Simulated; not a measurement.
# Bands by layer and vacuum level of the (210) face of bcc Ba (12-atom slab), part 2 of 2

Wanted: the bands by layer, the work function or ionisation potential, and valence spectra of the (210) face of bcc Ba (12-atom slab).

DFT, PBE, plane-wave PAW, default files, scalar-relativistic (the session's first sound run).

So far, work function, upper face (eV): step 3 (relaxation) 2.34; step 4 (bands by layer) 2.34.

## Step 5: With spin–orbit coupling

This step: DFT, PBE, plane-wave PAW, default files, with spin-orbit coupling.

Spin–orbit coupling splits and shifts levels of heavy atoms, so the bands are solved again with spinors.

Contents of input.yaml:

```yaml
crystal:
  lattice:
    - [5.013, 0.0, 0.0]
    - [0.0, 11.2094087712, 0.0]
    - [0.0, 0.0, 28.3303496483]
  atoms:
    - { symbol: Ba, position: [1.0, 0.3425563856, 0.7157084599] }
    - { symbol: Ba, position: [0.5, 0.0261742364, 0.6780243569] }
    - { symbol: Ba, position: [1.0, 0.7078125022, 0.6387535275] }
    - { symbol: Ba, position: [0.5, 0.4100365292, 0.5948213492] }
    - { symbol: Ba, position: [1.0, 0.116666667, 0.559350179] }
    - { symbol: Ba, position: [0.5, 0.816666667, 0.519783393] }
    - { symbol: Ba, position: [1.0, 0.516666667, 0.480216607] }
    - { symbol: Ba, position: [0.5, 0.216666667, 0.440649821] }
    - { symbol: Ba, position: [1.0, 0.9232968048, 0.4051786508] }
    - { symbol: Ba, position: [0.5, 0.6255208318, 0.3612464725] }
    - { symbol: Ba, position: [1.0, 0.3071590976, 0.3219756431] }
    - { symbol: Ba, position: [0.5, -0.0092230516, 0.2842915401] }
kpoints:
  mp_grid: { grid: [8, 4, 1] }
  band_path:
    path:
      - [0.5, 0.0, 0.0]
      - [0.0, 0.0, 0.0]
      - [0.0, 0.5, 0.0]
      - [0.5, 0.5, 0.0]
      - [0.5, 0.0, 0.0]
    npoints: 15
scf:
  occupations: { method: fermi_dirac, width: 0.05 }
  n_extra_bands: 88
hamiltonian:
  xc: pbe
  pseudopotentials: { kind: paw_fr }
output:
  forces: true
  write_potential: true
  volumetric_format: []
  fatbands: true
magnetization:
  noncollinear: true
  spin_orbit: true
```

Run with:

```
$ dft run input.yaml --threads 4 --pin off --max-ram 14336MiB --backend cpu --events-out ev --progress --plain --runs-dir out
```

Elapsed: 58 min, on 4 threads of Arm Neoverse V1, shared host; peak memory 12 GiB.

The run was cut off at the time limit after its SCF cycle had converged; no result of it is taken.

## Step 6: With r²SCAN

This step: DFT, r2SCAN, plane-wave PAW, default files, scalar-relativistic.

The run is repeated with r²SCAN on the same cell, to see how much the levels hang on the functional.

Changes to input.yaml since step 5:

```diff
@@ -20,16 +20,8 @@
   mp_grid: { grid: [8, 4, 1] }
-  band_path:
-    path:
-      - [0.5, 0.0, 0.0]
-      - [0.0, 0.0, 0.0]
-      - [0.0, 0.5, 0.0]
-      - [0.5, 0.5, 0.0]
-      - [0.5, 0.0, 0.0]
-    npoints: 15
 scf:
   occupations: { method: fermi_dirac, width: 0.05 }
-  n_extra_bands: 88
+  n_extra_bands: 44
 hamiltonian:
-  xc: pbe
-  pseudopotentials: { kind: paw_fr }
+  xc: r2scan
+  pseudopotentials: { kind: paw }
 output:
@@ -38,5 +30,18 @@
   volumetric_format: []
-  fatbands: true
-magnetization:
-  noncollinear: true
-  spin_orbit: true
+  eigenstates:
+    kpoints:
+      - [0.5, 0.0, 0.0]
+      - [0.45833333, 0.0, 0.0]
+      - [0.41666667, 0.0, 0.0]
+      - [0.375, 0.0, 0.0]
+      - [0.33333333, 0.0, 0.0]
+      - [0.29166667, 0.0, 0.0]
+      # [... 28 more points ...]
+      - [0.5, 0.16666667, 0.0]
+      - [0.5, 0.08333333, 0.0]
+    e_range: [-8.0, 4.0]
+    unfold:
+      supercell_matrix: [[1, 0, 0], [0, 1, 0], [0, 0, 1]]
+      layers:
+        axis: 3
+        edges: [0.1431, 0.383213, 0.401078, 0.598922, 0.616786, 0.856899]
```

The job ended after 6.6 min (4 threads; peak memory 8.7 GiB).

Numbers from this step:

```yaml
free_energy: -71570.9881 eV
energy_at_zero_smearing: -71570.9212 eV
smearing_term_ts: 0.1339 eV
fermi_energy: 1.690 eV
work_function_upper_face: 2.306 eV
work_function_lower_face: 2.306 eV
```

A(k,E), total over k along the path and E. Zero: Fermi level.

Ten even steps from '0' (0.0 eV⁻¹) to '9' (20.3 eV⁻¹), each cell a mean:
```
3344566666555544444445655544444443333
4443334455667777899976544443333333444
4444444445666677777776654444444444444
4444445667788877777777777655444444444
9998888877766666655566777888999999999
8888887765554444333344567899999999888
4455555443222223333445566654333333444
5554444445544444444433332223445555555
2221112223333322222222111223332222222
0001111001111112111111122210000000000
0000001111000011112222110000000000000
0000000000000000000000000000000000000
0000000000000000000000000000000000000
0000000000000000000000000000000000000
0000000000000000000000000000000000000
0000000000000000000000000000000000000
0000000000000000000000000000000000000
0000000000000000000000000000000000000
0000000000000000000000000000000000000
0000000000000000000000000000000000000
0000000000000000000000000000000000000
0000000000000000000000000000000000000
```
Columns: k along the path (Å⁻¹) from 0 to 1.81 (not evenly spaced); rows upwards: E (eV) from -7.7 to 3.18.

Peaks of A(k,E) at the labelled points: for each region the eleven nearest the zero at most, each over 6 % of that point's highest, and the highest may be left out; weight and spread sum the levels within three half widths or 0.3 eV, so near peaks share levels. Peaks of the spectral function, the first 40 of 129 rows:

```tsv
point	weight on	E (eV)	A (1/eV)	weight near the peak	rms spread of levels (eV)
X	total	-0.66	13.76	6	0.097
X	total	-0.26	13.01	6	0.109
X	total	0.24	10.59	4	0.136
X	total	0.7	28.62	18	0.156
X	total	0.86	25.92	14	0.113
X	total	1.22	12.01	8	0.19
X	total	1.4	10.47	4	0.099
X	total	1.76	10.51	4	0.077
X	total	1.9	10.6	6	0.172
X	total	2.18	9.468	6	0.224
X	total	2.48	13.27	4	0.035
X	top	-0.64	3.295	1.858	0.179
X	top	-0.24	3.918	1.797	0.107
X	top	0.24	3.678	1.481	0.136
X	top	0.56	6.403	3.211	0.105
X	top	0.7	7.118	4.516	0.168
X	top	0.94	5.743	3.81	0.187
X	top	1.22	3.58	2.335	0.186
X	top	1.4	3.046	1.206	0.098
X	top	1.76	4.192	1.663	0.077
X	top	1.9	4.118	2.447	0.172
X	top	2.16	3.551	2.226	0.219
X	middle	-0.82	5.516	2.899	0.097
X	middle	-0.68	6.112	2.899	0.097
X	middle	-0.32	4.364	2.748	0.199
X	middle	-0.1	3.881	1.999	0.113
X	middle	0.26	2.685	1.42	0.129
X	middle	0.72	12.63	7.672	0.137
X	middle	0.86	13.09	6.611	0.103
X	middle	1.2	4.176	2.733	0.195
X	middle	1.4	3.671	1.353	0.098
X	middle	1.9	1.761	0.755	0.167
X	middle	2.18	1.605	1.136	0.231
Γ	total	-1.48	4.463	2	0.143
Γ	total	-1.18	7.847	3	0.137
Γ	total	-0.88	9.602	4	0.147
Γ	total	-0.48	14.88	6	0.113
Γ	total	-0.06	5.521	1	0
Γ	total	0.48	11.49	7	0.17
Γ	total	0.74	10.38	7	0.213
```

From the Fermi level. Planar mean, electrostatic potential against z:

```tsv
z (Å)	planar mean, electrostatic potential (eV)
0	2.31
1	2.31
2	2.31
3	2.30
4	2.30
5	2.25
6	2.01
7	0.811
8	-2.35
9	-3.28
10	-2.95
11	-2.75
12	-3.39
13	-3.19
14	-3.06
15	-3.01
16	-3.21
17	-2.73
18	-2.63
19	-3.22
20	-3.13
21	-0.304
22	1.81
23	2.21
24	2.29
25	2.30
26	2.31
27	2.31
28	2.31
```

Levels are drawn here with a half width of 0.1 eV, so heights of A(k,E) don't compare between steps with other widths.

The two runs compared:

```tsv
quantity	this run	base run	difference
work function, upper face (eV)	2.3057	2.3405	-0.0348
work function, lower face (eV)	2.3057	2.3405	-0.0348
```

One result that differs is the work function, upper face, 2.31 eV against 2.34 eV.

## Step 7: Spin texture

This step: DFT, PBE, plane-wave PAW, default files, with spin-orbit coupling.

Spinor states on a small grid round the zone centre. With an inversion centre and no moments every level is a pair of opposite spins, so no net spin is expected.

Contents of input.yaml:

```yaml
crystal:
  lattice:
    - [5.013, 0.0, 0.0]
    - [0.0, 11.2094087712, 0.0]
    - [0.0, 0.0, 28.3303496483]
  atoms:
    - { symbol: Ba, position: [1.0, 0.3425563856, 0.7157084599] }
    - { symbol: Ba, position: [0.5, 0.0261742364, 0.6780243569] }
    - { symbol: Ba, position: [1.0, 0.7078125022, 0.6387535275] }
    - { symbol: Ba, position: [0.5, 0.4100365292, 0.5948213492] }
    - { symbol: Ba, position: [1.0, 0.116666667, 0.559350179] }
    - { symbol: Ba, position: [0.5, 0.816666667, 0.519783393] }
    - { symbol: Ba, position: [1.0, 0.516666667, 0.480216607] }
    - { symbol: Ba, position: [0.5, 0.216666667, 0.440649821] }
    - { symbol: Ba, position: [1.0, 0.9232968048, 0.4051786508] }
    - { symbol: Ba, position: [0.5, 0.6255208318, 0.3612464725] }
    - { symbol: Ba, position: [1.0, 0.3071590976, 0.3219756431] }
    - { symbol: Ba, position: [0.5, -0.0092230516, 0.2842915401] }
kpoints:
  mp_grid: { grid: [8, 4, 1] }
  band_path:
    path:
      - [-0.1196766, -0.2676049, 0.0]
      - [-0.0897574, -0.2676049, 0.0]
      - [-0.0598383, -0.2676049, 0.0]
      - [-0.0299191, -0.2676049, 0.0]
      - [0.0, -0.2676049, 0.0]
      - [0.0299191, -0.2676049, 0.0]
      # [... 73 more points ...]
      - [0.0897574, 0.2676049, 0.0]
      - [0.1196766, 0.2676049, 0.0]
    npoints: 1
scf:
  occupations: { method: fermi_dirac, width: 0.05 }
  n_extra_bands: 88
hamiltonian:
  xc: pbe
  pseudopotentials: { kind: paw_fr }
output:
  forces: true
  write_potential: true
  volumetric_format: []
  fatbands: true
magnetization:
  noncollinear: true
  spin_orbit: true
```

Elapsed: 44 min, on 4 threads; peak memory 12 GiB.

The run was cut off at the time limit after its SCF cycle had converged; no result of it is taken.

## Step 8: Outcome

```yaml
work_function: 2.34 eV
```

What this shows: The Fermi level of the (210) face of bcc Ba (12-atom slab) lies 2.34 eV below the vacuum. Only the strongest levels a point were stored, too few to count surface states. At 21.2 eV the valence spectrum has its highest listed peak within 10.8 eV at 0.2 eV (Ba 5d*). At 1486.7 eV the valence spectrum has its highest listed peak within 13 eV at 0.2 eV (Ba 5d*), and the deeper Ba 5p line at 14.2 eV is higher still (without the spin–orbit splitting that a measurement shows). The shell named is the one with most of the intensity, cross sections included, not always the one with most states there. With r²SCAN, the work function moves from 2.34 to 2.31 eV. Spin–orbit coupling is left out, which matters for the heavy atoms here. The slab's own atoms span 12.2 Å, so bulk bands appear as a few quantum-well levels, and states of the two faces can mix.

[Logs are printed without paths, hosts, clocks, repeated set-up lines and the standing remarks that a program may print on its own settings, such as how far it seeks lower states.]

[Hosts, paths, dates, database ids (printed as entryN), source tags and the programs' standing remarks are cut or masked in the printed files.]

[Maps of the electrostatic potential energy from the program leave out the sawtooth potential of an applied field or a dipole correction, so their vacuum need not be flat; work functions include it.]
